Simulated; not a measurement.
# V_C (site 1) (−2) in a 108-atom cell of SiC (P6_3mc)

Aim: the structure, spin and electronic states of V_C (site 1) in SiC (P6_3mc) with charge −2. The model is a cell of 108 host atoms with 1 C taken out.

Method: plane-wave PAW DFT, r2SCAN; relaxation and single points of a defect supercell at fixed charge in a uniform background.

### 1. Set-up

The cell holds 107 atoms: 54 Si and 53 C. Its edges and angles: a = 9.513 Å, b = 9.513 Å, c = 15.561 Å, α = 90.0°, β = 90.0°, γ = 120.0°. It derives from SiC (space group P6_3mc). Nearest the centre at fractional (0.556, 0.444, 0.542): Si88 at 1.94 Å, Si53 at 1.94 Å, Si100 at 1.94 Å, Si51 at 1.94 Å, C47 at 3.17 Å, C94 at 3.17 Å, C106 at 3.17 Å, C11 at 3.17 Å. The cell carries charge −2.

The host's dielectric constants go in as inputs: (7.09, 7.09, 7.35) for the electrons alone, (10.43, 10.43, 10.95) with the ions, computed on the host (DFPT, PBEsol, on the r2SCAN cell), and a cell off the functional's own equilibrium shifts the ionic part.

The relaxed host is scaled by +3.0 % along all axes; the dielectric constants are those of the unstrained host.

The cell's shortest repeat is 9.5 Å.

### 2. Relaxation, r2SCAN

Random displacements of about 0.05 Å break the site symmetry at the start, so that the relaxation can reach a distorted minimum if there is one. Forces are taken at one point at (¼, ¼, ¼). The cell holds 2 electrons more than the neutral one, with a uniform background that keeps it neutral on the whole.

Input file qm2.relax/input.yaml:

```yaml
crystal:
  lattice:
    - [9.51307478, 0.0, 0.0]
    - [-4.75653739, 8.23856442, 0.0]
    - [0.0, 0.0, 15.56110033]
  atoms:
    - { symbol: Si, position: [0.11111111, 0.22222222, 0.8329854] }
    - { symbol: Si, position: [0.22222222, 0.11111111, 0.3329854] }
    - { symbol: Si, position: [0.22222222, 0.11111111, 0.66650102] }
[... 1 atom line left out ...]
    - { symbol: Si, position: [0.0, 0.0, 0.49972248] }
[... 3 atom lines left out ...]
    - { symbol: C, position: [0.11111111, 0.22222222, 0.70799668] }
[... 1 atom line left out ...]
    - { symbol: C, position: [0.22222222, 0.11111111, 0.54152848] }
[... 2 atom lines left out ...]
    - { symbol: Si, position: [0.22222222, 0.44444444, 0.3329854] }
    - { symbol: Si, position: [0.22222222, 0.44444444, 0.66650102] }
[... 1 atom line left out ...]
    - { symbol: Si, position: [0.0, 0.33333333, 0.49972248] }
[... 5 atom lines left out ...]
    - { symbol: C, position: [0.22222222, 0.44444444, 0.54152848] }
[... 5 atom lines left out ...]
    - { symbol: Si, position: [0.0, 0.66666667, 0.49972248] }
[... 2 atom lines left out ...]
    - { symbol: C, position: [0.0, 0.66666667, 0.37436694] }
[... 4 atom lines left out ...]
    - { symbol: Si, position: [0.44444444, 0.22222222, 0.8329854] }
    - { symbol: Si, position: [0.55555556, 0.11111111, 0.3329854] }
    - { symbol: Si, position: [0.55555556, 0.11111111, 0.66650102] }
[... 1 atom line left out ...]
    - { symbol: Si, position: [0.33333333, 0.0, 0.49972248] }
[... 2 atom lines left out ...]
    - { symbol: C, position: [0.33333333, 0.0, 0.37436694] }
    - { symbol: C, position: [0.44444444, 0.22222222, 0.70799668] }
[... 1 atom line left out ...]
    - { symbol: C, position: [0.55555556, 0.11111111, 0.54152848] }
[... 1 atom line left out ...]
    - { symbol: Si, position: [0.44444444, 0.55555556, 0.8329854] }
    - { symbol: Si, position: [0.55555556, 0.44444444, 0.3329854] }
    - { symbol: Si, position: [0.55555556, 0.44444444, 0.66650102] }
[... 1 atom line left out ...]
    - { symbol: Si, position: [0.33333333, 0.33333333, 0.49972248] }
[... 2 atom lines left out ...]
    - { symbol: C, position: [0.33333333, 0.33333333, 0.37436694] }
    - { symbol: C, position: [0.44444444, 0.55555556, 0.70799668] }
    - { symbol: C, position: [0.55555556, 0.44444444, 0.20799668] }
[... 2 atom lines left out ...]
    - { symbol: Si, position: [0.55555556, 0.77777778, 0.3329854] }
    - { symbol: Si, position: [0.55555556, 0.77777778, 0.66650102] }
[... 1 atom line left out ...]
    - { symbol: Si, position: [0.33333333, 0.66666667, 0.49972248] }
[... 2 atom lines left out ...]
    - { symbol: C, position: [0.33333333, 0.66666667, 0.37436694] }
[... 2 atom lines left out ...]
    - { symbol: C, position: [0.55555556, 0.77777778, 0.54152848] }
[... 5 atom lines left out ...]
    - { symbol: Si, position: [0.66666667, 0.0, 0.49972248] }
[... 3 atom lines left out ...]
    - { symbol: C, position: [0.77777778, 0.22222222, 0.70799668] }
[... 3 atom lines left out ...]
    - { symbol: Si, position: [0.77777778, 0.55555556, 0.8329854] }
    - { symbol: Si, position: [0.88888889, 0.44444444, 0.3329854] }
    - { symbol: Si, position: [0.88888889, 0.44444444, 0.66650102] }
[... 1 atom line left out ...]
    - { symbol: Si, position: [0.66666667, 0.33333333, 0.49972248] }
[... 2 atom lines left out ...]
    - { symbol: C, position: [0.66666667, 0.33333333, 0.37436694] }
    - { symbol: C, position: [0.77777778, 0.55555556, 0.70799668] }
[... 1 atom line left out ...]
    - { symbol: C, position: [0.88888889, 0.44444444, 0.54152848] }
[... 2 atom lines left out ...]
    - { symbol: Si, position: [0.88888889, 0.77777778, 0.3329854] }
    - { symbol: Si, position: [0.88888889, 0.77777778, 0.66650102] }
[... 1 atom line left out ...]
    - { symbol: Si, position: [0.66666667, 0.66666667, 0.49972248] }
[... 2 atom lines left out ...]
    - { symbol: C, position: [0.66666667, 0.66666667, 0.37436694] }
    - { symbol: C, position: [0.77777778, 0.88888889, 0.70799668] }
[... 1 atom line left out ...]
    - { symbol: C, position: [0.88888889, 0.77777778, 0.54152848] }
    - { symbol: C, position: [0.77777778, 0.88888889, 0.04152848] }
  host:
    repeats: [3, 3, 1]
    atoms:
      - { symbol: Si, position: [0.33333333, 0.66666667, 0.8329854] }
      - { symbol: Si, position: [0.66666667, 0.33333333, 0.3329854] }
      # ... 10 more atoms of the perfect host
total_charge: -2
basis:
  ecutwfc: 500
  xc_grid: 2
hamiltonian:
  xc: r2scan
  pseudopotentials: { kind: paw, paw: { folder: soft_1 } }
kpoints:
  mp_grid: { grid: [1, 1, 1], shift: [0.25, 0.25, 0.25] }
scf:
  occupations: { method: fixed }
  max_iter: 80
output:
  forces: true
  charged_corrections:
    epsilon: [7.09, 7.09, 7.35]
    static_epsilon: [10.43, 10.43, 10.95]
    defect_position: [0.555556, 0.444444, 0.541528]
relax:
  f_tol: 0.02
  max_steps: 80
  random_displacement: { amplitude: 0.05, seed: 2036 }
checkpoint:
  write: "../qm2.relax.run"
  compress: false
  write_wavefunctions: true
  write_every: 100000
```

Command:

```sh
$ dft run input.yaml --threads 4 --pin off --max-ram 15073MiB --backend cpu --events-out ev --progress --plain --runs-dir out
```

Numbers of over 12 decimals in the logs are rounded to 6 here.

Log:

```text
[... repeated set-up lines and file paths are left out, and long positions are rounded to six places ...]
Engine: dft, aarch64-unknown-linux-gnu
Pseudopotentials: kind: paw
Pseudopotential: Si, paw, valence charge 4, recommended cutoff 500 eV (meta_gga), soft_1/Si.paw
Pseudopotential: C, paw, valence charge 4, recommended cutoff 500 eV (meta_gga), soft_1/C.paw
Functional definition: r2SCAN
  parameter k0 = 0.174
  parameter k1 = 0.065
  parameter a1 = 4.9479
  exchange = r2scan_x(k0 = k0, k1 = k1, a1 = a1)
  correlation = r2scan_c
Crystal: 107 atoms, lattice volume = 1219.587 Å³
Basis set: ecut = 500 eV, 30975 PW (Γ), exchange–correlation on 144×144×240 points (8 copies of the dense FFT grid, shifted against one another)
Bands: 322, of which v1, the nominal top of the filled ones, is band 215 counted from 1 (214 counted from 0)
Symmetry: 1 space group operations
k-points: 1
Non-local potential: Si, projectors of the file, l = 0: 2, l = 1: 2, l = 2: 1
Non-local potential: C, projectors of the file, l = 0: 2, l = 1: 2, l = 2: 1
PAW form: soft (Blöchl's): semilocal exchange-correlation on the pseudo side does not see the compensation charge
PAW frozen core: Si, regenerated for the run's functional (the file was generated under x = pbe(κ = 0.804, μ = 0.219515), c = pbe(β = 0.066725))
PAW frozen core: C, regenerated for the run's functional (the file was generated under x = pbe(κ = 0.804, μ = 0.219515), c = pbe(β = 0.066725))
PAW one-centre angular grid: Si, 302 points (default); XC on 160 Gauss nodes
PAW one-centre angular grid: C, 302 points (default); XC on 219 of its mesh's 2255 points in the sphere
Initial density: superposition of atomic densities (chi_scale 0.1, normalization cell, long waves kept (reshape's long-wave potential 0.13 eV rms))
Initial wavefunctions: pseudopotential atomic-orbital guess
Functional: x = r2scan, c = r2scan; τ floored in thin density (d = 2e-4 eV/Å³)
SCF iter   1: F=—  HF=-47894.889053 eV  |F-HF|=—  |Δ(HF+E_count)|=         —  Δρ=1.13e-1  dr2=2.05e2  dr2_τ=2.17e1  ethr=3.10e-3  ⟨swp⟩=5.0  Hψ=1100  notcnv=0  defer=104
preconditioner: auto → Resta (q_TF=auto, 2.293 Å⁻¹)  ε∞=4.0  [insulator: Δε(μ)=0.145 eV  Ē_g=12.745 eV  n_scr=250 (ndim 8)  ℏωp=22.0 eV  f_vac=0.000  ε∞_Penn≈4.0]
SCF iter   2: F=—  HF=-47846.665157 eV  |F-HF|=—  |Δ(HF+E_count)|=    4.82e1  Δρ=4.25e-2  dr2=2.07e1  dr2_τ=2.40e0  ethr=3.10e-3  ⟨swp⟩=4.0  Hψ=717  notcnv=0  defer=103
SCF iter   3: F=—  HF=-47849.029448 eV  |F-HF|=—  |Δ(HF+E_count)|=    2.36e0  Δρ=1.95e-2  dr2=7.53e0  dr2_τ=9.90e-2  ethr=3.10e-3  ⟨swp⟩=3.0  Hψ=379  notcnv=0  defer=104
SCF iter   4: F=—  HF=-47849.352463 eV  |F-HF|=—  |Δ(HF+E_count)|=   3.23e-1  Δρ=1.06e-2  dr2=1.04e1  dr2_τ=5.84e-2  ethr=1.75e-3  ⟨swp⟩=3.0  Hψ=340  notcnv=0  defer=104
SCF iter   5: F=—  HF=-47849.222310 eV  |F-HF|=—  |Δ(HF+E_count)|=   1.30e-1  Δρ=6.52e-3  dr2=1.71e0  dr2_τ=9.12e-3  ethr=1.75e-3  ⟨swp⟩=2.0  Hψ=332  notcnv=0  defer=105
SCF iter   6: F=—  HF=-47849.122074 eV  |F-HF|=—  |Δ(HF+E_count)|=   1.00e-1  Δρ=4.13e-3  dr2=9.18e-1  dr2_τ=1.12e-3  ethr=3.98e-4  ⟨swp⟩=2.0  Hψ=226  notcnv=0  defer=105
SCF iter   7: F=—  HF=-47849.058046 eV  |F-HF|=—  |Δ(HF+E_count)|=   6.40e-2  Δρ=1.53e-3  dr2=3.26e-1  dr2_τ=5.24e-4  ethr=2.13e-4  ⟨swp⟩=3.0  Hψ=228  notcnv=0  defer=105
SCF iter   8: F=—  HF=-47849.040088 eV  |F-HF|=—  |Δ(HF+E_count)|=   1.80e-2  Δρ=7.25e-4  dr2=5.53e-2  dr2_τ=1.51e-4  ethr=7.58e-5  ⟨swp⟩=2.0  Hψ=225  notcnv=0  defer=105
SCF iter   9: F=—  HF=-47849.037571 eV  |F-HF|=—  |Δ(HF+E_count)|=   2.52e-3  Δρ=3.44e-4  dr2=3.62e-3  dr2_τ=3.58e-5  ethr=1.29e-5  ⟨swp⟩=2.0  Hψ=334  notcnv=0  defer=105
SCF iter  10: F=—  HF=-47849.037997 eV  |F-HF|=—  |Δ(HF+E_count)|=   4.26e-4  Δρ=2.16e-4  dr2=2.01e-3  dr2_τ=1.91e-5  ethr=8.42e-7  ⟨swp⟩=2.0  Hψ=347  notcnv=0  defer=105
SCF iter  11: F=—  HF=-47849.037851 eV  |F-HF|=—  |Δ(HF+E_count)|=   1.45e-4  Δρ=4.62e-5  dr2=5.84e-5  dr2_τ=1.98e-6  ethr=4.67e-7  ⟨swp⟩=3.0  Hψ=385  notcnv=0  defer=105
SCF iter  12: F=—  HF=-47849.037851 eV  |F-HF|=—  |Δ(HF+E_count)|=   3.35e-7  Δρ=2.00e-5  dr2=2.26e-5  dr2_τ=2.49e-7  ethr=1.36e-8  ⟨swp⟩=2.0  Hψ=403  notcnv=0  defer=105
SCF iter  13: F=-47849.037850 eV  HF=-47849.037850 eV  |F-HF|=3.73e-7  |Δ(HF+E_count)|=   4.73e-7  Δρ=5.59e-6  dr2=7.72e-7  dr2_τ=3.80e-8  ethr=2.33e-9  ⟨swp⟩=4.0  Hψ=942  notcnv=0
SCF 1 converged in 13 iterations: F = -47849.037850 eV  dr2 = 7.72e-7
  greatest PAW one-centre occupation: 0.658 electrons in one spin orbital (limit 2), on the C atom at site 20 (counted from 0), in its partial waves of l = 0
relax step   1: F+E_penalty+E_count = -47849.03784995 eV  Δ(F+E_penalty+E_count) = +0.000e0 eV  max|allowed force component| = 1.675e0 eV/Å  Δτ_max = 0.0000 Å  (13 SCF iters, dr2 threshold 1.00e-5 eV, accepted)
[... the SCF cycles and remarks between the steps are left out from here to the last step ...]
relax step   2: F+E_penalty+E_count = -47851.37130649 eV  Δ(F+E_penalty+E_count) = -2.333e0 eV  max|allowed force component| = 1.133e0 eV/Å  Δτ_max = 0.1051 Å  (7 SCF iters, dr2 threshold 1.00e-4 eV, accepted)
relax step   3: F+E_penalty+E_count = -47852.34478883 eV  Δ(F+E_penalty+E_count) = -9.735e-1 eV  max|allowed force component| = 6.455e-1 eV/Å  Δτ_max = 0.0783 Å  (7 SCF iters, dr2 threshold 8.02e-5 eV, accepted)
relax step   4: F+E_penalty+E_count = -47852.58123357 eV  Δ(F+E_penalty+E_count) = -2.364e-1 eV  max|allowed force component| = 5.826e-1 eV/Å  Δτ_max = 0.0802 Å  (5 SCF iters, dr2 threshold 1.00e-4 eV, accepted)
relax step   5: F+E_penalty+E_count = -47852.64252571 eV  Δ(F+E_penalty+E_count) = -6.129e-2 eV  max|allowed force component| = 3.587e-1 eV/Å  Δτ_max = 0.1155 Å  (5 SCF iters, dr2 threshold 1.00e-4 eV, accepted)
relax step   6: F+E_penalty+E_count = -47852.70812634 eV  Δ(F+E_penalty+E_count) = -6.560e-2 eV  max|allowed force component| = 2.188e-1 eV/Å  Δτ_max = 0.0378 Å  (4 SCF iters, dr2 threshold 4.88e-5 eV, accepted)
relax step   7: F+E_penalty+E_count = -47852.72665009 eV  Δ(F+E_penalty+E_count) = -1.852e-2 eV  max|allowed force component| = 1.259e-1 eV/Å  Δτ_max = 0.0294 Å  (4 SCF iters, dr2 threshold 1.78e-5 eV, accepted)
relax step   8: F+E_penalty+E_count = -47852.73638336 eV  Δ(F+E_penalty+E_count) = -9.733e-3 eV  max|allowed force component| = 1.312e-1 eV/Å  Δτ_max = 0.0428 Å  (5 SCF iters, dr2 threshold 5.26e-6 eV, accepted)
relax step   9: F+E_penalty+E_count = -47852.74077998 eV  Δ(F+E_penalty+E_count) = -4.397e-3 eV  max|allowed force component| = 7.390e-2 eV/Å  Δτ_max = 0.0216 Å  (4 SCF iters, dr2 threshold 5.71e-6 eV, accepted)
relax step  10: F+E_penalty+E_count = -47852.74855575 eV  Δ(F+E_penalty+E_count) = -7.776e-3 eV  max|allowed force component| = 1.519e-1 eV/Å  Δτ_max = 0.0345 Å  (5 SCF iters, dr2 threshold 1.73e-6 eV, accepted)
relax step  11: F+E_penalty+E_count = -47852.79489600 eV  Δ(F+E_penalty+E_count) = -4.634e-2 eV  max|allowed force component| = 9.868e-1 eV/Å  Δτ_max = 0.1992 Å  (6 SCF iters, dr2 threshold 7.32e-6 eV, accepted)
relax step  12: F+E_penalty+E_count = -47852.89059610 eV  Δ(F+E_penalty+E_count) = -9.570e-2 eV  max|allowed force component| = 8.830e-1 eV/Å  Δτ_max = 0.0529 Å  (4 SCF iters, dr2 threshold 1.00e-4 eV, accepted)
relax step  13: F+E_penalty+E_count = -47853.06768846 eV  Δ(F+E_penalty+E_count) = -1.771e-1 eV  max|allowed force component| = 6.303e-1 eV/Å  Δτ_max = 0.1948 Å  (6 SCF iters, dr2 threshold 1.00e-4 eV, accepted)
relax step  14: F+E_penalty+E_count = -47853.04736397 eV  Δ(F+E_penalty+E_count) = +2.032e-2 eV  max|allowed force component| = 1.062e0 eV/Å  Δτ_max = 0.1772 Å  (6 SCF iters, dr2 threshold 1.00e-4 eV, rejected (line search))
relax step  15: F+E_penalty+E_count = -47853.19024084 eV  Δ(F+E_penalty+E_count) = -1.226e-1 eV  max|allowed force component| = 3.121e-1 eV/Å  Δτ_max = 0.0885 Å  (7 SCF iters, accepted)
relax step  16: F+E_penalty+E_count = -47853.21597567 eV  Δ(F+E_penalty+E_count) = -2.573e-2 eV  max|allowed force component| = 3.844e-1 eV/Å  Δτ_max = 0.1000 Å  (5 SCF iters, dr2 threshold 2.39e-5 eV, accepted)
relax step  17: F+E_penalty+E_count = -47853.22521334 eV  Δ(F+E_penalty+E_count) = -9.238e-3 eV  max|allowed force component| = 1.766e-1 eV/Å  Δτ_max = 0.0534 Å  (4 SCF iters, dr2 threshold 3.62e-5 eV, accepted)
relax step  18: F+E_penalty+E_count = -47853.23126585 eV  Δ(F+E_penalty+E_count) = -6.053e-3 eV  max|allowed force component| = 3.150e-2 eV/Å  Δτ_max = 0.0134 Å  (4 SCF iters, dr2 threshold 6.58e-6 eV, accepted)
SCF iter   1: F=—  HF=-47853.231468 eV  |F-HF|=—  |Δ(HF+E_count)|=         —  Δρ=2.42e-4  dr2=7.66e-4  dr2_τ=9.68e-4  ethr=1.56e-6  ⟨swp⟩=5.0  Hψ=616  notcnv=0  defer=105
SCF iter   2: F=—  HF=-47853.231481 eV  |F-HF|=—  |Δ(HF+E_count)|=   1.23e-5  Δρ=1.41e-4  dr2=2.21e-4  dr2_τ=1.65e-6  ethr=1.78e-7  ⟨swp⟩=3.0  Hψ=522  notcnv=0  defer=105
SCF iter   3: F=—  HF=-47853.231483 eV  |F-HF|=—  |Δ(HF+E_count)|=   2.02e-6  Δρ=2.27e-5  dr2=6.07e-6  dr2_τ=8.97e-7  ethr=5.15e-8  ⟨swp⟩=2.0  Hψ=397  notcnv=0  defer=101
SCF iter   4: F=—  HF=-47853.231811 eV  |F-HF|=—  |Δ(HF+E_count)|=   3.29e-4  Δρ=8.18e-6  dr2=6.19e-7  dr2_τ=5.73e-8  ethr=1.41e-9  ⟨swp⟩=2.0  Hψ=428  notcnv=0  defer=101
SCF iter   5: F=-47853.231812 eV  HF=-47853.231812 eV  |F-HF|=7.57e-9  |Δ(HF+E_count)|=   2.64e-7  Δρ=2.30e-6  dr2=5.71e-8  dr2_τ=5.14e-9  ethr=2.33e-11  ⟨swp⟩=5.0  Hψ=971  notcnv=0
SCF 19 converged in 5 iterations: F = -47853.231812 eV  dr2 = 5.71e-8
relax step  19: F+E_penalty+E_count = -47853.23181158 eV  Δ(F+E_penalty+E_count) = -5.457e-4 eV  max|allowed force component| = 8.763e-3 eV/Å  Δτ_max = 0.0060 Å  (5 SCF iters, accepted)
NSCF: frozen V_eff on 1 k-points
the band table was solved once a step of the walk had ended and its energy, with any forces and stress, was formed, with the checks that follow a solve (1724 applications of the Hamiltonian). They found nothing against the state; [...]
iter 1 solved again at ethr=1.33e-11 eV; its pass at ethr=3.10e-3 eV (dr2=5.72e-8 eV) is discarded
SCF iter   1: F=—  HF=-47853.231812 eV  |F-HF|=—  |Δ(HF+E_count)|=         —  Δρ=2.30e-6  dr2=5.71e-8  dr2_τ=5.14e-9  ethr=1.33e-11  ⟨swp⟩=1.0  Hψ=896  notcnv=0
SCF iter   2: F=-47853.231812 eV  HF=-47853.231812 eV  |F-HF|=1.12e-8  |Δ(HF+E_count)|=   1.13e-8  Δρ=1.31e-6  dr2=1.54e-8  dr2_τ=5.85e-10  ethr=1.33e-11  ⟨swp⟩=4.0  Hψ=736  notcnv=0
SCF 20 converged in 2 iterations: F = -47853.231812 eV  dr2 = 1.54e-8
NSCF: frozen V_eff on 1 k-points
the band table was solved once a step of the walk had ended and its energy, with any forces and stress, was formed, with the checks that follow a solve (1042 applications of the Hamiltonian). They found nothing against the state; [...]
SCF converged after 2 iterations
Free energy (F): -47853.231812 eV
Harris-Foulkes:  -47853.231812 eV  (|F-HF|=1.12e-8)
Internal energy: -47853.231812 eV  (E = F + TS)
E sigma→0 (E₀):  -47853.231812 eV
Fermi energy:    9.476887 eV
--- Per-component energies (eV) ---
  E_band       = 983.660268
  E_kinetic    = 6895.143124
  E_local      = -5452.244054  (includes V_loc(G=0)·N_el)
  E_nonlocal   = 2320.127750
  E_hartree    = 1805.403472
  E_xc         = -5361.589294
  E_vxc        = -6203.783038  (∫ρ·V_xc dr)
  E_paw        = -33353.737361  (= ΣΔE_a)
  E_vpaw       = -476.653838  (= ΣTr[D̂ρ^β])
  E_aug_tail   = 0.000810  (compensation charges beyond the density's cutoff)
  E_vtau       = 290.262438  (kinetic-family band-sum trace: ∫τ·v_τ [+ j·A + Jᵃ·Aᵃ] dr)
  E_ewald      = -14700.895856
  E_core_change = -5.440403  (= ΣΔE_core)
  E_smearing   = -0.000000  (= −TS)
  E_closure    = 0.000000  (closes the sum)
  E_deformation_potential = -32.893303  (in the stress; not in F)
  Σ components = -47853.231812   (vs F -47853.231812, Δ=0.00e0)
--- Forces (eV/Å), atoms counted from 1 ---
  atom   1  Si    -0.00056739     0.00006791    -0.00076863
  atom   2  Si    -0.00546741    -0.00073966    -0.00403823
  [... 8 atoms left out ...]
  atom  11  C      0.00313823     0.00314220     0.00190305
  [... 11 atoms left out ...]
  atom  23  C      0.00060098     0.00019487    -0.00182445
  [... 23 atoms left out ...]
  atom  47  C      0.00195344    -0.00129057    -0.00017254
  [... 3 atoms left out ...]
  atom  51  Si     0.00282172    -0.00337925     0.00255890
  [... 1 atom left out ...]
  atom  53  Si     0.00477616    -0.00336544     0.00081081
  [... 16 atoms left out ...]
  atom  70  C     -0.00099420     0.00104748     0.00098970
  [... 17 atoms left out ...]
  atom  88  Si    -0.00287601    -0.00186143    -0.00281123
  [... 5 atoms left out ...]
  atom  94  C      0.00325198     0.00217351     0.00387277
  [... 5 atoms left out ...]
  atom 100  Si     0.00133697    -0.00053968    -0.00153304
  [... 5 atoms left out ...]
  atom 106  C      0.00036435     0.00294606    -0.00082027
  [... 1 atom left out ...]
  max |Σ_I F_I| component: 6.80e-2 eV/Å
--- Charged-cell corrections in eV (Makov–Payne, q = -2.000 e, ε = [10.430, 10.430, 10.950]) ---
  F (periodic)     = -47853.231812  (uncorrected; the corrections below are reported, never added to it)
  E_corr1          = +0.646690  (monopole, q²α_M/2ε̄L, of the cell on which ε is isotropic)
  F Makov-Payne    = -47852.585121  (F + E_corr1; no measured alignment; for a localised charge, not one spread in a band: unchecked)
  no potential alignment in this run, which stands beside a crystal: run the host's input off dft write-host-input, and read the two finished runs by dft place-levels (neither reads a slab, a wire or a sheet, whose cell leaves a vacuum)
--- Band table (eV) ---
  k-point 0: bands = ["-7.0376", "-6.6413", "-6.5861", "-6.5704", [... 314 left out ...] "16.2540", "16.2706", "16.3168", "16.3433"]
--- Relaxed structure (19 steps of the walk, 18 accepted, 0 SCFs on fresh bases) ---
  F+E_penalty+E_count = -47853.23181158 eV   max|allowed force component| = 8.763e-3 eV/Å
  atoms:
    - { symbol: Si, position: [0.112760, 0.220767, 0.832257] }
    - { symbol: Si, position: [0.219875, 0.112215, 0.332408] }
    [... 8 atoms left out ...]
    - { symbol: C, position: [0.216370, 0.105086, 0.541689] }
    [... 11 atoms left out ...]
    - { symbol: C, position: [0.225667, 0.442558, 0.540657] }
    [... 23 atoms left out ...]
    - { symbol: C, position: [0.547146, 0.108461, 0.545075] }
    [... 3 atoms left out ...]
    - { symbol: Si, position: [0.565981, 0.434040, 0.667063] }
    [... 1 atom left out ...]
    - { symbol: Si, position: [0.336803, 0.323326, 0.495206] }
    [... 16 atoms left out ...]
    - { symbol: C, position: [0.557812, 0.774687, 0.540664] }
    [... 17 atoms left out ...]
    - { symbol: Si, position: [0.618850, 0.381541, 0.518170] }
    [... 5 atoms left out ...]
    - { symbol: C, position: [0.891859, 0.453238, 0.545019] }
    [... 5 atoms left out ...]
    - { symbol: Si, position: [0.677162, 0.663721, 0.495097] }
    [... 5 atoms left out ...]
    - { symbol: C, position: [0.895310, 0.784039, 0.541652] }
    [... 1 atom left out ...]
```

Run time: 7 min. Hardware: 4 threads of Arm Neoverse V2, shared host; peak memory 3.1 GiB.

(Part 1 of 2 ends here.)

[Logs are printed without paths, hosts, clocks, repeated set-up lines and the standing remarks that a program may print on its own settings, such as how far it seeks lower states.]

[Hosts, paths, dates, database ids (printed as entryN), source tags and the programs' standing remarks are cut or masked in the printed files.]

[A defect's name tells the site on which it was built; relaxed atoms can leave that site.]

[For some hosts the program warned that the k-mesh of the response run may be too coarse for force constants and the static dielectric constant; such warnings are not shown here.]
